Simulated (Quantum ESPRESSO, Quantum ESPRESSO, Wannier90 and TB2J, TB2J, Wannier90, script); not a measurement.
## MnO: a test of exchange couplings that could not be completed

Aim: exchange couplings of MnO from a Wannier model, and a test of them on the energies of other orders.

Program: Quantum ESPRESSO, Wannier90 and TB2J. Level of theory: PBE, plane waves, collinear spins. Results are calculated unless marked as measured.

## (1) The starting structure

It takes space group P6_3mc (No. 186, hexagonal). Conventional cell: a = 3.372 Å, b = 3.372 Å, c = 5.386 Å, α = 90.00°, β = 90.00°, γ = 120.00°. Nearest to Mn lie 4 O at 1.96 to 2.08 Å. Nearest to O lie 4 Mn at 1.96 to 2.08 Å. Farther neighbours and most contacts between anions are not listed.

The cell is taken from the Crystallography Open Database. 

## (2) The magnetic state

Isotropic couplings come from the two spin channels of a collinear state, so this run has no spin–orbit coupling. It also sets the energy scale for the windows.

Starting order: parallel moments.

scf.in reads:

```
&control
  calculation = 'scf', prefix = 'w', outdir = './tmp', pseudo_dir = './pseudo'
/
&system
  ibrav = 0, nat = 4, ntyp = 2
  ecutwfc = 72
  occupations = 'smearing', smearing = 'fd', degauss = 0.003675
  nbnd = 31
  nspin = 2
  starting_magnetization(1) = 0.450
/
&electrons
  conv_thr = 1e-09, mixing_beta = 0.4, mixing_mode = 'plain', electron_maxstep = 100
/
CELL_PARAMETERS angstrom
 3.37170000 0.00000000 0.00000000
 -1.68585000 2.91997785 0.00000000
 0.00000000 0.00000000 5.38550000
ATOMIC_SPECIES
 Mn 1.0 Mn.upf
 O 1.0 O.upf
ATOMIC_POSITIONS crystal
 Mn 0.33333333 0.66666667 0.01096000
 Mn 0.66666667 0.33333333 0.51096000
 O 0.33333333 0.66666667 0.37547000
 O 0.66666667 0.33333333 0.87547000
K_POINTS automatic
 6 6 3 0 0 0
```

Started as:

```console
$ OMP_NUM_THREADS=1 mpirun -n 4 pw.x -nk 4 -in scf.in > scf.out
```

Numbers of over 12 decimals in the logs are rounded to 6 here.

The program printed:

```text
[excerpt: banner, timings and solver notes left out]
Program PWSCF v.7.5 starts
     bravais-lattice index     =            0
     lattice parameter (alat)  =       6.3716  a.u.
     unit-cell volume          =     357.8089 (a.u.)^3
     number of atoms/cell      =            4
     number of atomic types    =            2
     number of electrons       =        42.00
     number of Kohn-Sham states=           31
     kinetic-energy cutoff     =      72.0000  Ry
     charge density cutoff     =     288.0000  Ry
     scf convergence threshold =      1.0E-09
     mixing beta               =       0.4000
     number of iterations used =            8  plain     mixing
     Exchange-correlation= PBE
                           (   1   4   3   4   0   0   0)
     celldm(1)=   6.371590  celldm(2)=   0.000000  celldm(3)=   0.000000
     celldm(4)=   0.000000  celldm(5)=   0.000000  celldm(6)=   0.000000
     crystal axes: (cart. coord. in units of alat)
               a(1) = (   1.000000   0.000000   0.000000 )
               a(2) = (  -0.500000   0.866025   0.000000 )
               a(3) = (   0.000000   0.000000   1.597265 )
     reciprocal axes: (cart. coord. in units 2 pi/alat)
               b(1) = (  1.000000  0.577350 -0.000000 )
               b(2) = (  0.000000  1.154701  0.000000 )
               b(3) = (  0.000000 -0.000000  0.626070 )
     PseudoPot. # 1 for Mn read from file:
     ./pseudo/Mn.upf
     Pseudo is Norm-conserving + core correction, Zval = 15.0
     Generated using ONCVPSP code by D. R. Hamann
     PseudoPot. # 2 for O  read from file:
     ./pseudo/O.upf
     Pseudo is Norm-conserving + core correction, Zval =  6.0
     Generated using ONCVPSP code by D. R. Hamann
     atomic species   valence    mass     pseudopotential
     Mn               15.00     1.00000     Mn( 1.00)
     O                 6.00     1.00000     O ( 1.00)
     Starting magnetic structure
     atomic species   magnetization
     Mn              0.450
     O               0.000
     12 Sym. Ops. (no inversion) found ( 6 have fractional translation)
   Cartesian axes
     site n.     atom                  positions (alat units)
         1        Mn     tau(   1) = (  -0.0000000   0.5773503   0.0175060  )
         2        Mn     tau(   2) = (   0.5000000   0.2886751   0.8161388  )
         3        O      tau(   3) = (  -0.0000000   0.5773503   0.5997253  )
[... cut ...]
          k = 0.1667 0.4811 0.0000 (  3696 PWs)   bands (ev):
   -66.4945 -66.4932 -35.1559 -35.1507 -35.1418 -35.1324 -35.1316 -35.1168
    -8.3274  -8.1657   4.7324   5.0022   5.4064   5.7069   5.7659   5.9151
    11.1761  11.3289  12.0424  12.2488  12.3837  12.8386  13.1962  13.3130
    13.6348  13.8973  15.8726  18.1277  18.7428  19.8578  21.0067
          k = 0.1667 0.4811 0.2087 (  3687 PWs)   bands (ev):
   -66.4941 -66.4935 -35.1586 -35.1556 -35.1400 -35.1346 -35.1235 -35.1165
    -8.2807  -8.1996   4.5403   4.6265   5.4966   5.5754   6.0090   6.0829
    11.4416  11.7102  12.1724  12.3405  12.5506  12.7754  13.1829  13.3567
    13.5457  13.6800  16.1569  17.3864  18.6575  19.4742  21.1609
          k = 0.3333 0.5774 0.0000 (  3684 PWs)   bands (ev):
   -66.4936 -66.4936 -35.1507 -35.1507 -35.1504 -35.1374 -35.1240 -35.1240
    -8.2118  -8.2118   5.0406   5.2581   5.3356   5.3356   5.7120   5.7120
    11.1850  11.5671  11.5671  11.8628  12.6551  12.8584  13.2528  13.2528
    13.6372  13.6372  18.0294  18.2027  18.2027  18.7239  21.6395
          k = 0.3333 0.5774 0.2087 (  3666 PWs)   bands (ev):
   -66.4936 -66.4936 -35.1555 -35.1555 -35.1468 -35.1405 -35.1190 -35.1190
    -8.2049  -8.2049   4.8679   4.8679   5.0917   5.2003   6.0918   6.0918
    11.3144  11.6358  12.1010  12.1010  12.7877  12.8752  13.1781  13.1781
    13.5167  13.5167  18.0484  18.3161  18.3822  18.3822  20.4120
     the Fermi energy is    10.7053 ev
!    total energy              =    -501.84503873 Ry
     estimated scf accuracy    <          3.6E-10 Ry
     smearing contrib. (-TS)   =      -0.00023330 Ry
     internal energy E=F+TS    =    -501.84480543 Ry
     The total energy is F=E-TS. E is the sum of the following terms:
     one-electron contribution =    -263.17617963 Ry
     hartree contribution      =     150.98161848 Ry
     xc contribution           =     -90.35097325 Ry
     ewald contribution        =    -299.29927102 Ry
     total magnetization       =     9.99 Bohr mag/cell
     absolute magnetization    =     9.99 Bohr mag/cell
     convergence has been achieved in  12 iterations
     XML data file, charge density, pseudopotentials, collected wavefunctions
     Called by init_run:
     Called by electrons:
     Called by c_bands:
     Called by *egterg:
     Called by h_psi:
                                        0.00s GPU  (     312 calls)
     General routines
     Parallel routines
=------------------------------------------------------------------------------=
   JOB DONE.
=------------------------------------------------------------------------------=
=------------------------------------------------------------------------------=
   JOB DONE.
=------------------------------------------------------------------------------=
```

The job ended after 13 s (4 MPI ranks of Arm Neoverse V2, shared host).

This step gave:

```yaml
fermi_energy: 10.71 eV
magnetization: 9.99 μB
absolute_magnetization: 9.99 μB
```

Spin moment in the sphere by atom:

```
atom  spin moment in the sphere (μB)
 Mn1                            3.86
 Mn2                            3.86
  O3                            0.23
  O4                            0.23
```

The run ends ferromagnetic, in the typed pattern.

## (3) Non-self-consistent run

This interface needs every point of a uniform mesh, without symmetry, and many empty states for the outer window.

nscf.in reads:

```
&control
  calculation = 'nscf', prefix = 'w', outdir = './tmp', pseudo_dir = './pseudo', verbosity = 'low'
/
&system
  ibrav = 0, nat = 4, ntyp = 2
  ecutwfc = 72
  occupations = 'smearing', smearing = 'fd', degauss = 0.003675
  nbnd = 40
  nspin = 2
  starting_magnetization(1) = 0.450
  nosym = .true., noinv = .true.
/
&electrons
  conv_thr = 1e-09, mixing_beta = 0.4, mixing_mode = 'plain', electron_maxstep = 100, diago_full_acc = .true.
/
CELL_PARAMETERS angstrom
 3.37170000 0.00000000 0.00000000
 -1.68585000 2.91997785 0.00000000
 0.00000000 0.00000000 5.38550000
ATOMIC_SPECIES
 Mn 1.0 Mn.upf
 O 1.0 O.upf
ATOMIC_POSITIONS crystal
 Mn 0.33333333 0.66666667 0.01096000
 Mn 0.66666667 0.33333333 0.51096000
 O 0.33333333 0.66666667 0.37547000
 O 0.66666667 0.33333333 0.87547000
K_POINTS crystal
48
 0.0000000000 0.0000000000 0.0000000000 0.02083333
 0.0000000000 0.0000000000 0.3333333333 0.02083333
 0.0000000000 0.0000000000 0.6666666667 0.02083333
 ... (the rest of the uniform mesh)
```

Started as:

```console
$ OMP_NUM_THREADS=1 mpirun -n 4 pw.x -nk 4 -in nscf.in > nscf.out
```

The program printed:

```text
[excerpt: banner, timings and solver notes left out]
[banner, memory and clock lines left out]
     bravais-lattice index     =            0
     lattice parameter (alat)  =       6.3716  a.u.
     unit-cell volume          =     357.8089 (a.u.)^3
     number of atoms/cell      =            4
     number of atomic types    =            2
     number of electrons       =        42.00
     number of Kohn-Sham states=           40
     kinetic-energy cutoff     =      72.0000  Ry
     charge density cutoff     =     288.0000  Ry
[...]
-66.4944 -66.4938 -35.1570 -35.1549 -35.1418 -35.1366 -35.1235 -35.1167
    -8.2814  -8.1996   4.6336   4.6787   5.4444   5.4564   6.0034   6.0978
    11.3952  11.6998  12.1474  12.3316  12.5411  12.7836  13.2081  13.3356
    13.6233  13.6431  16.1644  17.5352  19.1009  19.3940  20.8605  21.4358
    22.6677  25.7192  26.0117  27.6479  29.5581  30.5214  32.2528  32.5639
     the Fermi energy is    10.6912 ev
     (compare with:    10.7053 eV, computed in scf)
     XML data file, pseudopotentials, collected wavefunctions
                                        0.00s GPU  (     854 calls)
                                        0.00s GPU  (     854 calls)
```

Wall time 30 s (4 MPI ranks).

## (4) The interface to Wannier90, spin up

Overlaps and projections are written for Wannier90; the same call with spin_component = 'down' serves the other channel.

pw2wan.in reads:

```
&inputpp
  outdir = './tmp', prefix = 'w', seedname = 'w_up'
  write_mmn = .true., write_amn = .true., spin_component = 'up'
/
```

Started as:

```console
$ OMP_NUM_THREADS=1 mpirun -n 4 pw2wannier90.x -in pw2wan.in > pw2wannier90_up.out
```

The program printed:

```text
[excerpt: banner, timings and solver notes left out]
[banner, memory and clock lines left out]
     Reading nscf_save data
     ./tmp/w.save/
     IMPORTANT: XC functional enforced from input :
     Exchange-correlation= PBE
                           (   1   4   3   4   0   0   0)
     Any further DFT definition will be discarded
     Please, verify this is what you really want
     Check: negative core charge=   -0.000004
     Reading collected, re-writing distributed wavefunctions
      Spin CASE ( up )
  Wannier mode is: standalone
  -----------------
  *** Reading nnkp
[...]
[... cut ...]
    0.500005    0.288672    1.398358  1  2  1    1.000000
    0.500005    0.288672    1.398358  1  3  1    1.000000
  Reading data about k-point neighbours
  All neighbours are found
  Opening pp-files
  *** Compute  A projections
  Number of local k points =       96
  AMN calculated
  ---------------
  *** Compute  M
  ---------------
  Number of local k points =       96
  MMN calculated
  *** Orbital terms are not computed
  *** SHC terms are not computed
  ----------------
  *** Write bands
  ----------------
  *** Plot info is not printed
  *** Parity info is not printed
  ------------
  *** Stop pp
  ------------
     Internal routines:
     Internal routines:
```

Run time: 11 s. Hardware: 4 MPI ranks.

## (5) Subspace and localisation, spin up

Wannier90 first disentangles the subspace, then fixes the gauge.

w_up.win reads:

```
num_wann = 20
num_bands = 32
exclude_bands = 1-8
dis_win_max = 27.58
dis_froz_max = 12.71
dis_num_iter = 200
dis_conv_tol = 1e-7
dis_mix_ratio = 0.8
num_iter = 100
conv_tol = 1e-6
conv_window = 4
num_print_cycles = 50
guiding_centres = true
write_hr = true
write_xyz = true
begin projections
f=0.333333,0.666667,0.010960:s;d
f=0.666667,0.333333,0.510960:s;d
f=0.333333,0.666667,0.375470:s;p
f=0.666667,0.333333,0.875470:s;p
end projections
begin unit_cell_cart
ang
 3.37170000 0.00000000 0.00000000
 -1.68585000 2.91997785 0.00000000
 0.00000000 0.00000000 5.38550000
end unit_cell_cart
begin atoms_frac
Mn 0.33333333 0.66666667 0.01096000
Mn 0.66666667 0.33333333 0.51096000
O 0.33333333 0.66666667 0.37547000
O 0.66666667 0.33333333 0.87547000
end atoms_frac
mp_grid = 4 4 3
begin kpoints
 0.0000000000 0.0000000000 0.0000000000
 0.0000000000 0.0000000000 0.3333333333
 0.0000000000 0.0000000000 0.6666666667
 ... (the rest of the uniform mesh)
end kpoints
```

Started as:

```console
$ OMP_NUM_THREADS=1 mpirun -n 4 wannier90.x w_up > wannier90_up.out
```

The program printed:

```text
[excerpt: banners, tables of k-points and intermediate centres left out]
                                    SYSTEM
                                    ------
                              Lattice Vectors (Ang)
                    a_1     3.371700   0.000000   0.000000
                    a_2    -1.685850   2.919978   0.000000
                    a_3     0.000000   0.000000   5.385500
                   Unit Cell Volume:      53.02181  (Ang^3)
                        Reciprocal-Space Vectors (Ang^-1)
                    b_1     1.863507   1.075896  -0.000000
[...]
 All done: wannier90 exiting
```

Wannier90's subspace iteration was stopped at its cap, which is common practice; the check of the interpolation is the first test of the model.

Numbers from this step:

| Quantity | Value |
| --- | --- |
| gauge-invariant spread | 12.45 Å² |
| diagonal spread | 0.01192 Å² |
| off-diagonal spread | 1.465 Å² |
| total spread | 13.93 Å² |

Interpolated by postw90 (geninterp) along a path through the zone, the model misses the run's bands near the Fermi energy by 71 meV r.m.s. (553 meV at most).

## (6) Wannier90, spin down

w_dn.win is the same file as w_up.win; the overlaps are those of the other spin channel.

Started as:

```console
$ OMP_NUM_THREADS=1 mpirun -n 4 wannier90.x w_dn > wannier90_dn.out
```

The program printed:

```text
[excerpt: banners, tables of k-points and intermediate centres left out]
                                    SYSTEM
                                    ------
                              Lattice Vectors (Ang)
                    a_1     3.371700   0.000000   0.000000
                    a_2    -1.685850   2.919978   0.000000
                    a_3     0.000000   0.000000   5.385500
                   Unit Cell Volume:      53.02181  (Ang^3)
                        Reciprocal-Space Vectors (Ang^-1)
                    b_1     1.863507   1.075896  -0.000000
[...]
 All done: wannier90 exiting
```

Wannier90's subspace iteration was stopped at its cap, which is common practice; the check of the interpolation is the first test of the model.

This step gave:

- gauge-invariant spread: 12.78 Å²
- diagonal spread: 0.02344 Å²
- off-diagonal spread: 2.357 Å²
- total spread: 15.16 Å²

Interpolated by postw90 (geninterp) along a path through the zone, the model misses the run's bands near the Fermi energy by 34 meV r.m.s. (212 meV at most).

## (7) Couplings by TB2J

Started as:

```console
$ OMP_NUM_THREADS=1 wann2J.py --posfile POSCAR --efermi 10.7053 --kmesh 9 9 5 --elements Mn --prefix_up w_up --prefix_down w_dn --emin -21.2 --nz 60 --rcut 8 --np 1 --output_path TB2J_results > tb2j.out
```

The program printed:

```text
TB2J version 0.9.22
Copyright (C) 2018-2026  TB2J group.
This software is distributed with the 2-Clause BSD License, without any warranty. For more details, see the LICENSE file delivered with this software.
Reading atomic structure from file ./POSCAR.
Reading Wannier90 hamiltonian: spin up.
Reading Wannier90 hamiltonian: spin down.
Starting to calculate exchange.
Using CPU for calculation.
starting to prepare eigenvalues and eigenvectors for 405 k-points...
Finished preparing eigenvalues and eigenvectors.
starting to prepare eigenvalues and eigenvectors for 405 k-points...
Finished preparing eigenvalues and eigenvectors.
A gap is found at -20.441365, set emin to it.
Green's function Calculation started.
All calculation finished. The results are in TB2J_results directory.
```

The first shells as TB2J gives them (meV; mean, least and largest), not tested:

```
 pair  distance (Å)  pairs   mean  least  largest
Mn-Mn         3.323     12  -35.0  -35.7    -34.2
Mn-Mn         3.372     12  -28.3  -29.9    -27.5
Mn-Mn         4.734     12  0.636   0.52    0.854
Mn-Mn         5.386      4   3.77   3.74     3.81
Mn-Mn         5.812     24   1.82   1.37     2.27
```

(Part 1 of 2 ends here.)

[Logs and program files are shortened in this print: banners, set-up blocks, solver, clock and traceback lines can be left out without a mark of their own.]

[Logs are printed without paths, hosts, clocks, repeated set-up lines and the standing remarks that a program may print on its own settings, such as how far it seeks lower states.]

[Hosts, paths, dates, database ids (printed as entryN), source tags and the programs' standing remarks are cut or masked in the printed files.]

[Where a cell is said to come from a database of computed structures, the database is the Materials Project.]

[Lattice constants of own cells that a recipe calls measured were typed without a cited source.]
